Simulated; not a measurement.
# Settings and their price: liquid N-methylformamide at 298 K (180 atoms)

Density of this cell: 1.00 g/cm³. The cell holds 180 atoms: 40 C, 20 N, 20 O and 100 H. Cell: a = 12.509 Å, b = 12.509 Å, c = 12.509 Å, α = 90.0°, β = 90.0°, γ = 90.0°. 20 N-methylformamide placed at random, at 1 g/cm³; overlaps pushed apart, then 10 ps at 398 K with MMFF94 bonds, angles, torsions, charges and radii (Halgren, J. Comput. Chem. 17, 490 (1996)) in harmonic and 12-6 forms. Snapshot after 20 ps at 298 K and fixed volume. The starting density is a measured one.

Geometry: as built.

Reference run: Kohn-Sham DFT, PBE+D3(BJ), PAW (set soft_2), plane waves, cutoff 420 eV, Γ point, gaussian smearing of 0.05 eV.

```
r.m.s. force component                           : 1.064 eV/Å
pressure                                         : 2.021 GPa
gap (highest filled to lowest empty level) : 3.976 eV
SCF cycles                                       : 11
time                                             : 12 s on 8 threads of Intel Xeon Platinum 8559C (Emerald Rapids), shared host
```

Variants, in no order:
A. k-mesh 2×2×2
B. functional r2SCAN+D3(BJ) (500 eV)
C. support functions high
D. JTH PAW set (1380 eV)

**Question.** Rank the variants by how far their forces lie from the reference's, least first.

A, C, D, B.

```tsv
variant	Δ force, r.m.s. (meV/Å)	share of r.m.s. force (%)
A. k-mesh 2×2×2	0.517	0.0486
C. support functions high	6.65	0.625
D. JTH PAW set (1380 eV)	31.2	2.93
B. functional r2SCAN+D3(BJ) (500 eV)	194	18.3
```

[Logs are printed without paths, hosts, clocks, repeated set-up lines and the standing remarks that a program may print on its own settings, such as how far it seeks lower states.]

[Hosts, paths, dates, database ids (printed as entryN), source tags and the programs' standing remarks are cut or masked in the printed files.]

[The MMFF94 radii named for the starting cell were scaled by 0.96; in molecules described by MMFF94, hydrogen bound to N, O or S took a small fixed 12-6 site in their place.]
